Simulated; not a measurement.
**Charge state +1 of As_Mg in MgF2 (P4_2/mnm)**

Wanted: the geometry of As_Mg at charge +1 in MgF2 (P4_2/mnm), and the states that it brings. We take a cell of 72 host atoms with 1 Mg taken out and 1 As put in.

Calculated with an electronic-structure code; plane-wave PAW DFT, PBEsol; relaxation and single points of a defect supercell at fixed charge in a uniform background.

### 1. The starting structure

The cell holds 72 atoms: 23 Mg, 48 F and 1 As. Its edges and angles: a = 9.279 Å, b = 9.279 Å, c = 9.191 Å, α = 90.0°, β = 90.0°, γ = 90.0°. It derives from MgF2 (space group P4_2/mnm). Nearest the centre at fractional (0.500, 0.500, 0.667): As68 at 0.00 Å, F15 at 1.99 Å, F71 at 1.99 Å, F28 at 2.00 Å, F54 at 2.00 Å, F34 at 2.00 Å, F48 at 2.00 Å, Mg62 at 3.06 Å. The cell carries charge +1.

Known beforehand: the electronic dielectric constant, (2.03, 2.03, 2.06), and the static one, (5.73, 5.73, 4.84), from a response run on this crystal (DFPT, PBEsol) at that run's own cell.

The cell's shortest repeat is 9.2 Å.

### 2. Relaxing the atoms, PBEsol

Each atom starts 0.05 Å or so off its site in a random direction: a symmetric start keeps its symmetry, and would miss off-centre moves and Jahn–Teller distortions. Forces are taken at one point at (¼, ¼, ¼). The cell holds 1 electron fewer than the neutral one, with a uniform background that keeps it neutral on the whole.

qp1.relax/input.yaml

```yaml
crystal:
  lattice:
    - [9.27873723, 0.0, 0.0]
    - [0.0, 9.27873723, 0.0]
    - [0.0, 0.0, 9.19092355]
  atoms:
    - { symbol: Mg, position: [0.25, 0.25, 0.16666667] }
    - { symbol: Mg, position: [0.0, 0.0, 0.0] }
    - { symbol: F, position: [0.34826869, 0.34826869, 0.0] }
    - { symbol: F, position: [0.40173131, 0.09826869, 0.16666667] }
    - { symbol: F, position: [0.15173131, 0.15173131, 0.0] }
    - { symbol: F, position: [0.09826869, 0.40173131, 0.16666667] }
    - { symbol: Mg, position: [0.25, 0.25, 0.5] }
    - { symbol: Mg, position: [0.0, 0.0, 0.33333333] }
    - { symbol: F, position: [0.34826869, 0.34826869, 0.33333333] }
    - { symbol: F, position: [0.40173131, 0.09826869, 0.5] }
    - { symbol: F, position: [0.15173131, 0.15173131, 0.33333333] }
    - { symbol: F, position: [0.09826869, 0.40173131, 0.5] }
    - { symbol: Mg, position: [0.25, 0.25, 0.83333333] }
    - { symbol: Mg, position: [0.0, 0.0, 0.66666667] }
    - { symbol: F, position: [0.34826869, 0.34826869, 0.66666667] }
    - { symbol: F, position: [0.40173131, 0.09826869, 0.83333333] }
    - { symbol: F, position: [0.15173131, 0.15173131, 0.66666667] }
    - { symbol: F, position: [0.09826869, 0.40173131, 0.83333333] }
    - { symbol: Mg, position: [0.25, 0.75, 0.16666667] }
    - { symbol: Mg, position: [0.0, 0.5, 0.0] }
    - { symbol: F, position: [0.34826869, 0.84826869, 0.0] }
    - { symbol: F, position: [0.40173131, 0.59826869, 0.16666667] }
    - { symbol: F, position: [0.15173131, 0.65173131, 0.0] }
    - { symbol: F, position: [0.09826869, 0.90173131, 0.16666667] }
    - { symbol: Mg, position: [0.25, 0.75, 0.5] }
    - { symbol: Mg, position: [0.0, 0.5, 0.33333333] }
    - { symbol: F, position: [0.34826869, 0.84826869, 0.33333333] }
    - { symbol: F, position: [0.40173131, 0.59826869, 0.5] }
    - { symbol: F, position: [0.15173131, 0.65173131, 0.33333333] }
    - { symbol: F, position: [0.09826869, 0.90173131, 0.5] }
    - { symbol: Mg, position: [0.25, 0.75, 0.83333333] }
    - { symbol: Mg, position: [0.0, 0.5, 0.66666667] }
    - { symbol: F, position: [0.34826869, 0.84826869, 0.66666667] }
    - { symbol: F, position: [0.40173131, 0.59826869, 0.83333333] }
    - { symbol: F, position: [0.15173131, 0.65173131, 0.66666667] }
    - { symbol: F, position: [0.09826869, 0.90173131, 0.83333333] }
    - { symbol: Mg, position: [0.75, 0.25, 0.16666667] }
    - { symbol: Mg, position: [0.5, 0.0, 0.0] }
    - { symbol: F, position: [0.84826869, 0.34826869, 0.0] }
    - { symbol: F, position: [0.90173131, 0.09826869, 0.16666667] }
    - { symbol: F, position: [0.65173131, 0.15173131, 0.0] }
    - { symbol: F, position: [0.59826869, 0.40173131, 0.16666667] }
    - { symbol: Mg, position: [0.75, 0.25, 0.5] }
    - { symbol: Mg, position: [0.5, 0.0, 0.33333333] }
    - { symbol: F, position: [0.84826869, 0.34826869, 0.33333333] }
    - { symbol: F, position: [0.90173131, 0.09826869, 0.5] }
    - { symbol: F, position: [0.65173131, 0.15173131, 0.33333333] }
    - { symbol: F, position: [0.59826869, 0.40173131, 0.5] }
    - { symbol: Mg, position: [0.75, 0.25, 0.83333333] }
    - { symbol: Mg, position: [0.5, 0.0, 0.66666667] }
    - { symbol: F, position: [0.84826869, 0.34826869, 0.66666667] }
    - { symbol: F, position: [0.90173131, 0.09826869, 0.83333333] }
    - { symbol: F, position: [0.65173131, 0.15173131, 0.66666667] }
    - { symbol: F, position: [0.59826869, 0.40173131, 0.83333333] }
    - { symbol: Mg, position: [0.75, 0.75, 0.16666667] }
    - { symbol: Mg, position: [0.5, 0.5, 0.0] }
    - { symbol: F, position: [0.84826869, 0.84826869, 0.0] }
    - { symbol: F, position: [0.90173131, 0.59826869, 0.16666667] }
    - { symbol: F, position: [0.65173131, 0.65173131, 0.0] }
    - { symbol: F, position: [0.59826869, 0.90173131, 0.16666667] }
    - { symbol: Mg, position: [0.75, 0.75, 0.5] }
    - { symbol: Mg, position: [0.5, 0.5, 0.33333333] }
    - { symbol: F, position: [0.84826869, 0.84826869, 0.33333333] }
    - { symbol: F, position: [0.90173131, 0.59826869, 0.5] }
    - { symbol: F, position: [0.65173131, 0.65173131, 0.33333333] }
    - { symbol: F, position: [0.59826869, 0.90173131, 0.5] }
    - { symbol: Mg, position: [0.75, 0.75, 0.83333333] }
    - { symbol: As, position: [0.5, 0.5, 0.66666667] }
    - { symbol: F, position: [0.84826869, 0.84826869, 0.66666667] }
    - { symbol: F, position: [0.90173131, 0.59826869, 0.83333333] }
    - { symbol: F, position: [0.65173131, 0.65173131, 0.66666667] }
    - { symbol: F, position: [0.59826869, 0.90173131, 0.83333333] }
  host:
    repeats: [2, 2, 3]
    atoms:
      - { symbol: Mg, position: [0.5, 0.5, 0.5] }
      - { symbol: Mg, position: [0.0, 0.0, 0.0] }
      - { symbol: F, position: [0.69653738, 0.69653738, 0.0] }
      - { symbol: F, position: [0.80346262, 0.19653738, 0.5] }
      - { symbol: F, position: [0.30346262, 0.30346262, 0.0] }
      - { symbol: F, position: [0.19653738, 0.80346262, 0.5] }
total_charge: 1
basis:
  ecutwfc: 420
  xc_grid: 2
hamiltonian:
  xc: pbesol
  pseudopotentials: { kind: paw, paw: { folder: soft_1 }, xc_functional: pbe }
kpoints:
  mp_grid: { grid: [1, 1, 1], shift: [0.25, 0.25, 0.25] }
scf:
  occupations: { method: fixed }
  max_iter: 60
output:
  forces: true
  charged_corrections:
    epsilon: [2.03, 2.03, 2.06]
    static_epsilon: [5.73, 5.73, 4.84]
    defect_position: [0.5, 0.5, 0.666667]
relax:
  f_tol: 0.02
  max_steps: 80
  random_displacement: { amplitude: 0.05, seed: 6221 }
checkpoint:
  write: "../qp1.relax.run"
  compress: false
  write_wavefunctions: true
  write_every: 100000
```

Command:

```console
> dft run input.yaml --threads 4 --pin off --max-ram 15073MiB --backend cpu --events-out ev --progress --plain --runs-dir out
```

Numbers of over 12 decimals in the logs are rounded to 6 here.

Log:

```text
[... repeated set-up lines and file paths are left out, and long positions are rounded to six places ...]
Engine: dft, x86_64-unknown-linux-gnu
Pseudopotentials: kind: paw
Pseudopotential: Mg, paw, valence charge 10, recommended cutoff 420 eV (normal), soft_1/Mg.paw
Pseudopotential: F, paw, valence charge 7, recommended cutoff 420 eV (normal), soft_1/F.paw
Pseudopotential: As, paw, valence charge 15, recommended cutoff 420 eV (normal), soft_1/As.paw
Functional definition: PBEsol
  exchange = pbesol_x
  correlation = pbesol_c
Crystal: 72 atoms, lattice volume = 791.292 Å³
Basis set: ecut = 420 eV, 15483 PW (Γ), exchange–correlation on 128×128×128 points (8 copies of the dense FFT grid, shifted against one another)
Bands: 362, of which v1, the nominal top of the filled ones, is band 290 counted from 1 (289 counted from 0)
Symmetry: 1 space group operations
k-points: 1
Non-local potential: Mg, projectors of the file, l = 0: 3, l = 1: 2, l = 2: 1
Non-local potential: F, projectors of the file, l = 0: 2, l = 1: 2, l = 2: 1
Non-local potential: As, projectors of the file, l = 0: 2, l = 1: 2, l = 2: 3, l = 3: 1
PAW form: soft (Blöchl's): semilocal exchange-correlation on the pseudo side does not see the compensation charge
PAW frozen core: Mg, regenerated for the run's functional, and the local potential with it (the file was generated under x = pbe(κ = 0.804, μ = 0.219515), c = pbe(β = 0.066725))
PAW frozen core: F, regenerated for the run's functional, and the local potential with it (the file was generated under x = pbe(κ = 0.804, μ = 0.219515), c = pbe(β = 0.066725))
PAW frozen core: As, regenerated for the run's functional, and the local potential with it (the file was generated under x = pbe(κ = 0.804, μ = 0.219515), c = pbe(β = 0.066725))
PAW one-centre angular grid: Mg, 110 points (default); XC on 64 Gauss nodes
PAW one-centre angular grid: F, 110 points (default); XC on 64 Gauss nodes
PAW one-centre angular grid: As, 590 points (default); XC on 64 Gauss nodes
Initial density: superposition of atomic densities (chi_scale 0.1, normalization cell, long waves kept (reshape's long-wave potential 0.08 eV rms))
Initial wavefunctions: pseudopotential atomic-orbital guess
Functional: x = pbesol(κ = 0.804, μ = 0.123457), c = pbesol(β = 0.046)
SCF iter   1: F=—  HF=-87356.932150 eV  |F-HF|=—  |Δ(HF+E_count)|=         —  Δρ=1.16e-1  dr2=7.36e1  ethr=3.10e-3  ⟨swp⟩=5.0  Hψ=1070  notcnv=0  defer=70
preconditioner: auto → Resta (q_TF=auto, 2.591 Å⁻¹)  ε∞=3.0  [insulator: Δε(μ)=4.342 eV  Ē_g=18.245 eV  n_scr=250 (ndim 8)  ℏωp=25.9 eV  f_vac=0.005  ε∞_Penn≈3.0]
SCF iter   2: F=—  HF=-87334.635309 eV  |F-HF|=—  |Δ(HF+E_count)|=    2.23e1  Δρ=4.96e-2  dr2=1.72e1  ethr=3.10e-3  ⟨swp⟩=3.0  Hψ=660  notcnv=0  defer=70
SCF iter   3: F=—  HF=-87330.920447 eV  |F-HF|=—  |Δ(HF+E_count)|=    3.71e0  Δρ=1.96e-2  dr2=3.20e0  ethr=2.97e-3  ⟨swp⟩=3.0  Hψ=568  notcnv=0  defer=70
SCF iter   4: F=—  HF=-87330.074864 eV  |F-HF|=—  |Δ(HF+E_count)|=   8.46e-1  Δρ=4.88e-3  dr2=2.06e-1  ethr=5.51e-4  ⟨swp⟩=3.0  Hψ=590  notcnv=0  defer=70
SCF iter   5: F=—  HF=-87330.074658 eV  |F-HF|=—  |Δ(HF+E_count)|=   2.06e-4  Δρ=2.29e-3  dr2=2.91e-2  ethr=3.55e-5  ⟨swp⟩=3.0  Hψ=497  notcnv=0  defer=70
SCF iter   6: F=—  HF=-87330.079481 eV  |F-HF|=—  |Δ(HF+E_count)|=   4.82e-3  Δρ=1.10e-3  dr2=5.95e-3  ethr=5.02e-6  ⟨swp⟩=3.0  Hψ=496  notcnv=0  defer=70
SCF iter   7: F=—  HF=-87330.083319 eV  |F-HF|=—  |Δ(HF+E_count)|=   3.84e-3  Δρ=2.46e-4  dr2=3.63e-4  ethr=1.03e-6  ⟨swp⟩=2.0  Hψ=557  notcnv=0  defer=70
SCF iter   8: F=—  HF=-87330.083543 eV  |F-HF|=—  |Δ(HF+E_count)|=   2.24e-4  Δρ=1.34e-4  dr2=9.25e-5  ethr=6.25e-8  ⟨swp⟩=2.0  Hψ=508  notcnv=0  defer=70
SCF iter   9: F=-87330.083581 eV  HF=-87330.083579 eV  |F-HF|=2.26e-6  |Δ(HF+E_count)|=   3.59e-5  Δρ=1.91e-5  dr2=2.50e-6  ethr=1.72e-9  ⟨swp⟩=3.0  Hψ=1154  notcnv=0
SCF 1 converged in 9 iterations: F = -87330.083581 eV  dr2 = 2.50e-6
  greatest PAW one-centre occupation: 1.000 electrons in one spin orbital (limit 2), on the Mg atom at site 30 (counted from 0), in its partial waves of l = 0
relax step   1: F+E_penalty+E_count = -87330.08358143 eV  Δ(F+E_penalty+E_count) = +0.000e0 eV  max|allowed force component| = 1.970e0 eV/Å  Δτ_max = 0.0000 Å  (9 SCF iters, dr2 threshold 1.00e-5 eV, accepted)
[... the SCF cycles and remarks between the steps are left out from here to the last step ...]
relax step   2: F+E_penalty+E_count = -87330.92387586 eV  Δ(F+E_penalty+E_count) = -8.403e-1 eV  max|allowed force component| = 1.069e0 eV/Å  Δτ_max = 0.0622 Å  (5 SCF iters, dr2 threshold 1.00e-4 eV, accepted)
relax step   3: F+E_penalty+E_count = -87331.12956430 eV  Δ(F+E_penalty+E_count) = -2.057e-1 eV  max|allowed force component| = 1.798e0 eV/Å  Δτ_max = 0.2000 Å  (7 SCF iters, dr2 threshold 7.14e-5 eV, accepted)
relax step   4: F+E_penalty+E_count = -87331.40011735 eV  Δ(F+E_penalty+E_count) = -2.706e-1 eV  max|allowed force component| = 3.781e-2 eV/Å  Δτ_max = 0.1466 Å  (6 SCF iters, dr2 threshold 1.00e-4 eV, accepted)
relax step   5: F+E_penalty+E_count = -87331.40012625 eV  Δ(F+E_penalty+E_count) = -8.896e-6 eV  max|allowed force component| = 3.808e-2 eV/Å  Δτ_max = 0.0000 Å  (5 SCF iters, accepted)
SCF iter   1: F=—  HF=-87331.400289 eV  |F-HF|=—  |Δ(HF+E_count)|=         —  Δρ=9.59e-4  dr2=4.82e-3  ethr=9.91e-6  ⟨swp⟩=5.0  Hψ=693  notcnv=0  defer=70
SCF iter   2: F=—  HF=-87331.399242 eV  |F-HF|=—  |Δ(HF+E_count)|=   1.05e-3  Δρ=4.64e-4  dr2=6.68e-4  ethr=8.32e-7  ⟨swp⟩=2.0  Hψ=587  notcnv=0  defer=70
SCF iter   3: F=—  HF=-87331.399143 eV  |F-HF|=—  |Δ(HF+E_count)|=   9.84e-5  Δρ=1.77e-4  dr2=1.49e-4  ethr=1.15e-7  ⟨swp⟩=2.0  Hψ=530  notcnv=0  defer=70
SCF iter   4: F=—  HF=-87331.399132 eV  |F-HF|=—  |Δ(HF+E_count)|=   1.13e-5  Δρ=5.22e-5  dr2=1.22e-5  ethr=2.58e-8  ⟨swp⟩=2.0  Hψ=530  notcnv=0  defer=69
SCF iter   5: F=—  HF=-87331.401083 eV  |F-HF|=—  |Δ(HF+E_count)|=   1.95e-3  Δρ=1.27e-5  dr2=8.01e-7  ethr=2.10e-9  ⟨swp⟩=2.0  Hψ=561  notcnv=0  defer=68
SCF iter   6: F=—  HF=-87331.401083 eV  |F-HF|=—  |Δ(HF+E_count)|=   2.41e-8  Δρ=7.32e-6  dr2=2.77e-7  ethr=1.72e-11  ⟨swp⟩=4.0  Hψ=1144  notcnv=0
SCF iter   7: F=-87331.401083 eV  HF=-87331.401083 eV  |F-HF|=4.22e-10  |Δ(HF+E_count)|=   2.97e-8  Δρ=1.57e-6  dr2=1.60e-8  ethr=1.72e-11  ⟨swp⟩=4.0  Hψ=1139  notcnv=0
SCF 6 converged in 7 iterations: F = -87331.401083 eV  dr2 = 1.60e-8
relax step   6: F+E_penalty+E_count = -87331.40108288 eV  Δ(F+E_penalty+E_count) = -9.566e-4 eV  max|allowed force component| = 5.939e-3 eV/Å  Δτ_max = 0.0149 Å  (7 SCF iters, accepted)
NSCF: frozen V_eff on 1 k-points
the band table was solved once a step of the walk had ended and its energy, with any forces and stress, was formed, with the checks that follow a solve (1495 applications of the Hamiltonian). They found nothing against the state; [...]
SCF converged after 7 iterations
Free energy (F): -87331.401083 eV
Harris-Foulkes:  -87331.401083 eV  (|F-HF|=4.22e-10)
Internal energy: -87331.401083 eV  (E = F + TS)
E sigma→0 (E₀):  -87331.401083 eV
Fermi energy:    3.308753 eV
--- Per-component energies (eV) ---
  E_band       = -9796.775083
  E_kinetic    = 11259.523181
  E_local      = -66566.453404  (includes V_loc(G=0)·N_el)
  E_nonlocal   = 8300.580788
  E_hartree    = 23690.406824
  E_xc         = -4341.666032
  E_vxc        = -5590.852220  (∫ρ·V_xc dr)
  E_paw        = -18153.707478  (= ΣΔE_a)
  E_vpaw       = -4580.419619  (= ΣTr[D̂ρ^β])
  E_aug_tail   = 0.030379  (compensation charges beyond the density's cutoff)
  E_ewald      = -41524.472853
  E_core_change = 4.357511  (= ΣΔE_core)
  E_smearing   = -0.000000  (= −TS)
  E_closure    = -0.000000  (closes the sum)
  E_deformation_potential = 12.937547  (in the stress; not in F)
  Σ components = -87331.401083   (vs F -87331.401083, Δ=0.00e0)
--- Forces (eV/Å), atoms counted from 1 ---
  atom   1  Mg    -0.00118397    -0.00058284     0.00101668
  atom   2  Mg    -0.00096072     0.00085831    -0.00015006
  [... 12 atoms left out ...]
  atom  15  F     -0.00593772    -0.00443759     0.00076002
  [... 12 atoms left out ...]
  atom  28  F      0.00097265     0.00025136     0.00195745
  [... 5 atoms left out ...]
  atom  34  F      0.00185837    -0.00058931    -0.00272394
  atom  35  F     -0.00054808     0.00146946     0.00028532
  [... 12 atoms left out ...]
  atom  48  F     -0.00032316     0.00015360     0.00050627
  [... 5 atoms left out ...]
  atom  54  F     -0.00114967     0.00017319    -0.00131661
  [... 1 atom left out ...]
  atom  56  Mg    -0.00011748    -0.00007488    -0.00463128
  [... 5 atoms left out ...]
  atom  62  Mg     0.00049245     0.00004772     0.00500360
  [... 5 atoms left out ...]
  atom  68  As     0.00021145    -0.00017817    -0.00010807
  [... 2 atoms left out ...]
  atom  71  F      0.00343557     0.00341202    -0.00001764
  [... 1 atom left out ...]
  max |Σ_I F_I| component: 6.23e-5 eV/Å
--- Charged-cell corrections in eV (Makov–Payne, q = +1.000 e, ε = [5.730, 5.730, 4.840]) ---
  F (periodic)     = -87331.401083  (uncorrected; the corrections below are reported, never added to it)
  E_corr1          = +0.406973  (monopole, q²α_M/2ε̄L, of the cell on which ε is isotropic)
  F Makov-Payne    = -87330.994110  (F + E_corr1; no measured alignment; for a localised charge, not one spread in a band: unchecked)
  no potential alignment in this run, which stands beside a crystal: run the host's input off dft write-host-input, and read the two finished runs by dft place-levels (neither reads a slab, a wire or a sheet, whose cell leaves a vacuum)
--- Band table (eV) ---
  k-point 0: bands = ["-68.2726", "-68.2703", "-68.0768", "-68.0759", [... 354 left out ...] "17.9000", "17.9438", "17.9454", "18.0213"]
--- Relaxed structure (6 steps of the walk, 6 accepted, 0 SCFs on fresh bases) ---
  F+E_penalty+E_count = -87331.40108288 eV   max|allowed force component| = 5.939e-3 eV/Å
  atoms:
    - { symbol: Mg, position: [0.250339, 0.250593, 0.166612] }
    - { symbol: Mg, position: [-0.000392, -0.000131, 0.001965] }
    [... 12 atoms left out ...]
    - { symbol: F, position: [0.345142, 0.345157, 0.666594] }
    [... 12 atoms left out ...]
    - { symbol: F, position: [0.400023, 0.599317, 0.494250] }
    [... 5 atoms left out ...]
    - { symbol: F, position: [0.399943, 0.599309, 0.839068] }
    - { symbol: F, position: [0.154634, 0.650000, 0.666633] }
    [... 12 atoms left out ...]
    - { symbol: F, position: [0.599082, 0.400499, 0.494600] }
    [... 5 atoms left out ...]
    - { symbol: F, position: [0.599088, 0.400457, 0.838726] }
    [... 1 atom left out ...]
    - { symbol: Mg, position: [0.499605, 0.499860, 0.007154] }
    [... 5 atoms left out ...]
    - { symbol: Mg, position: [0.499610, 0.499855, 0.326097] }
    [... 5 atoms left out ...]
    - { symbol: As, position: [0.499517, 0.499984, 0.666637] }
    [... 2 atoms left out ...]
    - { symbol: F, position: [0.654248, 0.654530, 0.666597] }
    [... 1 atom left out ...]
```

Wall time 59 s (4 threads of Intel Xeon Platinum 8259CL at 2.50GHz (Skylake/Cascade Lake), shared host); peak memory 1.9 GiB.

Step by step:

```tsv
step	energy less that of the first step (eV)	largest force component (eV/Å)
1	0.0000	1.9698
2	-0.8403	1.0686
3	-1.0460	1.7981
4	-1.3165	0.0378
5	-1.3165	0.0381
6	-1.3175	0.0059
```

The atoms that moved most (Å, from the sites as typed, ahead of the random displacement, the mean shift of all atoms taken out):

```tsv
atom	dx	dy	dz	length
Mg61	0.051	0.050	-0.038	0.081
Mg67	0.051	0.050	0.037	0.081
Mg7	-0.050	-0.051	-0.037	0.080
Mg13	-0.050	-0.050	0.037	0.080
Mg43	0.047	-0.047	-0.008	0.067
Mg31	-0.047	0.047	0.009	0.067
Mg25	-0.047	0.047	-0.008	0.067
Mg49	0.047	-0.047	0.009	0.067
```

The largest force component ends at 0.0059 eV/Å, within the tolerance of 0.02 eV/Å. The energy fell by 1.32 eV, counted from the randomly displaced start.

Neighbours of As68 at the end:

```tsv
atom	distance (Å)
F15	2.029
F71	2.029
F48	2.051
F54	2.051
F28	2.052
F34	2.053
Mg56	3.130
Mg62	3.130
```

(Part 1 of 2 ends here.)

[Logs are printed without paths, hosts, clocks, repeated set-up lines and the standing remarks that a program may print on its own settings, such as how far it seeks lower states.]

[Hosts, paths, dates, database ids (printed as entryN), source tags and the programs' standing remarks are cut or masked in the printed files.]

[A defect's name tells the site on which it was built; relaxed atoms can leave that site.]

[For some hosts the program warned that the k-mesh of the response run may be too coarse for force constants and the static dielectric constant; such warnings are not shown here.]
